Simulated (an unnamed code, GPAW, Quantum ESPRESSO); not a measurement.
# Bilayer GaSe: surface electronic structure

How far below the vacuum do the levels of bilayer GaSe lie, and where along the normal do they sit?

What experiments report for this system:
- Band energy, valence band maximum against Fermi level, 3 tetralayers: -1.3 eV (ARPES, 60 eV photons; MBE grown on bilayer graphene; 300 K; relative to Fermi level, so depends on doping and band alignment with the graphene substrate). “Tunable Quasiparticle Band Gap in Few Layer GaSe/graphene Van der Waals Heterostructures”, 2017, arxiv:1707.01288.

Main program and level: unnamed code, Quantum ESPRESSO 7.5 and GPAW 26.7.0; DFT, LDA, plane-wave PAW, default files, scalar-relativistic, in the first sound run; inputs show where later runs differ.

## (1) The structure

The structure is trigonal, space group R3m (No. 160). The conventional cell has a = 3.774 Å, b = 3.774 Å, c = 26.114 Å, α = 90.00°, β = 90.00°, γ = 120.00°. Nearest to Se lie 3 Ga at 2.47 Å. Nearest to Ga lie 1 Ga at 2.44 Å and 3 Se at 2.47 Å. Ga has 1 Ga at 2.44 Å and 3 Se at 2.47 Å nearest. Farther neighbours and most contacts between anions are not listed.

## (2) The crystal that the slab is cut from

The crystal itself, as given and without relaxation, is the reference for what the surface changes.

input.yaml reads:

```yaml
crystal:
  lattice:
    - [1.8870902652, 1.0895120726, 8.7046986292]
    - [-1.8870902652, 1.0895120726, 8.7046986292]
    - [0.0, -2.1790241452, 8.7046986292]
  atoms:
    - { symbol: Se, position: [0.57597467, 0.57597467, 0.57597467] }
    - { symbol: Se, position: [0.75767237, 0.75767237, 0.75767237] }
    - { symbol: Ga, position: [0.95353952, 0.95353952, 0.95353952] }
    - { symbol: Ga, position: [0.04681344, 0.04681344, 0.04681344] }
kpoints:
  mp_grid: { grid: [8, 8, 8] }
scf:
  occupations: { method: fermi_dirac, width: 0.02 }
  n_extra_bands: 12
hamiltonian:
  xc: lda
  pseudopotentials: { kind: paw }
output:
  forces: true
  stress: true
  dos:
    projected: true
    de: 0.05
    e_range: [-30, 12]
    nscf_kmesh: { grid: [12, 12, 12] }
```

On the command line:

```
$ dft run input.yaml --threads 4 --pin off --max-ram 14336MiB --backend cpu --events-out ev --progress --plain --runs-dir out
```

Numbers of over 12 decimals in the logs are rounded to 6 here.

The program printed:

```text
basis.fft_grid_basis auto: the FFT boxes are laid along the combinations [[1, 0, -1], [0, 1, -1], [0, 0, 1]] of the cell's own vectors, 3.774, 3.774 and 8.973 Å long. The dense box has 27×27×60 points. Along the cell's own vectors, as sized, it would have 60×60×60, 4.94 times as many. Of the 6 symmetry operations that the crystal satisfies within crystal.symmetry.tolerance (time reversal apart; of a slab, those that  [...]
scf.n_extra_bands = 12 over 29 filled bands (N_el = 58.0): the run solves 41 bands
Engine: dft, aarch64-unknown-linux-gnu
Pseudopotentials: kind: paw
Pseudopotential: Se, paw, valence charge 16, recommended cutoff 420 eV (normal), Se.paw
Pseudopotential: Ga, paw, valence charge 13, recommended cutoff 420 eV (normal), Ga.paw
Functional definition: SPW92
  exchange = slater_x
  correlation = pw_c
Crystal: 4 atoms, lattice volume = 107.382 Å³
Basis set: ecut = 420 eV, 2111 PW (Γ), FFT grids on a1−a3, a2−a3, a3
Bands: 41, of which v1, the nominal top of the filled ones, is band 29 counted from 1 (28 counted from 0)
Symmetry: 6 space group operations
Space group: R3m (ITA 160), of the structure as read, at distance tolerance 4.8e-5 Å
k-points: 65 of 512 (time reversal used)
Non-local potential: Se, projectors of the file, l = 0: 2, l = 1: 2, l = 2: 3, l = 3: 1
Non-local potential: Ga, projectors of the file, l = 0: 2, l = 1: 2, l = 2: 3, l = 3: 1
PAW form: soft (Blöchl's): semilocal exchange-correlation on the pseudo side does not see the compensation charge
PAW frozen core: Se, regenerated for the run's functional, and the local potential with it (the file was generated under x = pbe(κ = 0.804, μ = 0.219515), c = pbe(β = 0.066725))
PAW frozen core: Ga, regenerated for the run's functional, and the local potential with it (the file was generated under x = pbe(κ = 0.804, μ = 0.219515), c = pbe(β = 0.066725))
PAW one-centre angular grid: Se, 590 points (default); XC on 64 Gauss nodes
PAW one-centre angular grid: Ga, 590 points (default); XC on 64 Gauss nodes
Initial density: superposition of atomic densities (neutral atoms: chi_scale 0, normalization atom), corrected by the library's trained network
Initial wavefunctions: pseudopotential atomic-orbital guess
Functional: x = slater, c = lda
SCF iter   1: F=—  HF=-18182.582325 eV  |F-HF|=—  |Δ(HF+E_count)|=         —  Δρ=4.95e-3  dr2=1.69e-2  ethr=1.77e-3  ⟨swp⟩=6.0  Hψ=11222  notcnv=0  defer=13
preconditioner: auto → Resta (q_TF=auto, 2.462 Å⁻¹)  ε∞=2.7  [insulator: Δε(μ)=1.096 eV  Ē_g=16.891 eV  σ=0.020 eV  W_gap=1.00  n_scr=30 (ndim 8)  ℏωp=22.1 eV  f_vac=0.184  D(μ)=0.00/eV (n_scr^D=0)  ε∞_Penn≈2.7]
SCF iter   2: F=—  HF=-18182.578199 eV  |F-HF|=—  |Δ(HF+E_count)|=   4.13e-3  Δρ=2.40e-3  dr2=3.15e-3  ethr=2.91e-5  ⟨swp⟩=3.0  Hψ=4782  notcnv=0  defer=379
SCF iter   3: F=—  HF=-18182.577780 eV  |F-HF|=—  |Δ(HF+E_count)|=   4.19e-4  Δρ=8.71e-4  dr2=5.05e-4  ethr=5.43e-6  ⟨swp⟩=2.0  Hψ=2610  notcnv=0  defer=379
SCF iter   4: F=—  HF=-18182.577735 eV  |F-HF|=—  |Δ(HF+E_count)|=   4.50e-5  Δρ=1.26e-4  dr2=1.96e-5  ethr=8.71e-7  ⟨swp⟩=2.0  Hψ=3167  notcnv=0  defer=379
SCF iter   5: F=—  HF=-18182.577741 eV  |F-HF|=—  |Δ(HF+E_count)|=   6.19e-6  Δρ=6.30e-5  dr2=8.41e-6  ethr=3.39e-8  ⟨swp⟩=2.0  Hψ=3521  notcnv=0  defer=379
SCF iter   6: F=—  HF=-18182.577737 eV  |F-HF|=—  |Δ(HF+E_count)|=   3.33e-6  Δρ=1.91e-5  dr2=4.59e-7  ethr=1.45e-8  ⟨swp⟩=2.0  Hψ=3521  notcnv=0  defer=379
SCF iter   7: F=-18182.577738 eV  HF=-18182.577738 eV  |F-HF|=3.02e-8  |Δ(HF+E_count)|=   2.44e-7  Δρ=4.87e-6  dr2=3.92e-8  ethr=1.72e-10  ⟨swp⟩=8.9  Hψ=12774  notcnv=0
SCF 1 converged in 7 iterations: F = -18182.577738 eV  dr2 = 3.92e-8
  greatest PAW one-centre occupation: 1.000 electrons in one spin orbital (limit 2), on the Se atom at site 1 (counted from 0), in its partial waves of l = 2
NSCF: frozen V_eff on 189 k-points
SCF converged after 7 iterations
Free energy (F): -18182.577738 eV
Harris-Foulkes:  -18182.577738 eV  (|F-HF|=3.02e-8)
Internal energy: -18182.577738 eV  (E = F + TS)
E sigma→0 (E₀):  -18182.577738 eV
Fermi energy:    6.149864 eV
--- Per-component energies (eV) ---
  E_band       = -1018.036049
  E_kinetic    = 469.245082
  E_local      = -10462.077432  (includes V_loc(G=0)·N_el)
  E_nonlocal   = -325.318738
  E_hartree    = 5006.706490
  E_xc         = -344.113671
  E_vxc        = -313.233874  (∫ρ·V_xc dr)
  E_paw        = -7479.065161  (= ΣΔE_a)
  E_vpaw       = -400.072479  (= ΣTr[D̂ρ^β])
  E_aug_tail   = -0.001438  (compensation charges beyond the density's cutoff)
  E_ewald      = -5055.844555
  E_core_change = 7.891684  (= ΣΔE_core)
  E_smearing   = -0.000000  (= −TS)
  E_closure    = 0.000000  (closes the sum)
  Σ components = -18182.577738   (vs F -18182.577738, Δ=0.00e0)
--- Forces (eV/Å), atoms counted from 1 ---
  atom   1  Se     0.00000000    -0.00000000     0.14003020
  atom   2  Se     0.00000000    -0.00000000    -0.13235878
  atom   3  Ga     0.00000000     0.00000000     0.00750031
  atom   4  Ga     0.00000000     0.00000000    -0.01517097
  max |Σ_I F_I| component: 7.69e-7 eV/Å
--- Stress (GPa, compression-positive) ---
       -2.444103       0.000000       0.000000
        0.000000      -2.444103      -0.000000
        0.000000      -0.000000      -1.898464
  P = ⅓ Tr σ = -2.2622 GPa (-22.622 kbar)
--- Band table (eV; the first three rows and the last of 65) ---
  k-point 0: bands = [... 25 lower, 4.5717, 4.6304, 4.6823, 4.6823, 7.3388, 7.9691, 9.8604, 9.8604, ... 8 higher]
  k-point 1: bands = [... 25 lower, 3.8290, 4.3178, 4.4557, 4.9087, 8.0959, 8.5784, 9.4355, 10.1426, ... 8 higher]
  k-point 2: bands = [... 25 lower, 3.2970, 3.8101, 3.9906, 4.8904, 7.7333, 8.2016, 10.1281, 10.4999, ... 8 higher]
  k-point 64: bands = [... 25 lower, 4.5491, 4.7070, 4.7070, 5.5856, 6.6968, 7.9618, 9.8421, 9.8421, ... 8 higher]
```

Elapsed: 18 s, on 4 threads of Arm Neoverse V2, shared host; peak memory 0.68 GiB; 71 s of CPU time.

Reading the cycles: dr2 is the Hartree energy of the density residual (eV), the measure of convergence; HF is the Harris–Foulkes estimate of the energy, which meets the free energy F at convergence.

Numbers from this step:

```yaml
free_energy: -18182.5777 eV
fermi_energy: 6.150 eV
symmetry_operations: 6
pressure: -2.262 GPa
gap_on_the_k_mesh: 1.111 eV
zero_of_energy: valence-band maximum
share_of_occupied_states_in_no_projected_shell: 0.003 of the occupied states in the window
```

Maxima picked by a test of local sharpness, so broad peaks and shoulders can be missing; peaks within 0.45 eV of a curve's cut are left out. Valence peaks, by row:

```tsv
photon energy (eV)	binding energy (eV)	height (% of the maximum within 13 eV)	main shell	its share (%)
21.2	6.024	20.09	Se 4p	93.96
21.2	3.574	51.4	Se 4p	91.45
21.2	2.024	100	Se 4p	96.03
100	14.72	943.4	Ga 3d	99.57
100	3.624	9.15	Se 4p	39.86
100	2.024	12.61	Se 4p	59.33
1487	14.72	505.4	Ga 3d	97.09
1487	12.62	100	Se 4s	59.83
1487	6.524	40.13	Ga 4s	44.36
1487	3.624	51.92	Se 4p	72.38
1487	2.024	88.78	Se 4p	86.8
9252	14.72	39.77	Se 4s	48.35
9252	12.47	100	Se 4s	94.56
9252	6.574	40.38	Ga 4s	62.82
9252	3.624	25.89	Se 4p	53.59
9252	2.024	37.04	Se 4p	76.84
```

Recipe: projected DOS times atomic cross section and asymmetry factor (linear light, 0° from the polarisation), occupied states only, Fermi edge at 77 K, a Lorentzian width of 0.2 eV growing by 0.05 eV per eV of binding energy, and a resolution of 0.2 eV. Curves are cut 10 eV under the photon energy, above any shell that the free atom's threshold puts out of reach, or at the lower edge of the window: 11.2 eV at 21.2 eV, 16.5 eV at 100 eV, 16.5 eV at 1486.7 eV and 16.5 eV at 9251.7 eV. Matrix elements of the solid and inelastic losses aren't modelled, nor non-dipole terms, which matter above 3 keV.

How the area divides among the shells (%):

```tsv
shell	21.2 eV	100 eV	1486.7 eV	9251.7 eV
Se 4s	0.0	2.7	12.0	54.2
Se 4p	94.3	1.3	16.9	18.3
Ga 4s	0.1	1.1	4.4	18.3
Ga 4p	5.6	0.2	2.1	1.8
Ga 3d	0.0	94.7	64.6	7.3
```

(Part 1 of 7 ends here.)

[Logs are printed without paths, hosts, clocks, repeated set-up lines and the standing remarks that a program may print on its own settings, such as how far it seeks lower states.]

[Hosts, paths, dates, database ids (printed as entryN), source tags and the programs' standing remarks are cut or masked in the printed files.]

[Maps of the electrostatic potential energy from the unnamed code leave out the sawtooth potential of an applied field or a dipole correction, so their vacuum need not be flat; work functions include it.]
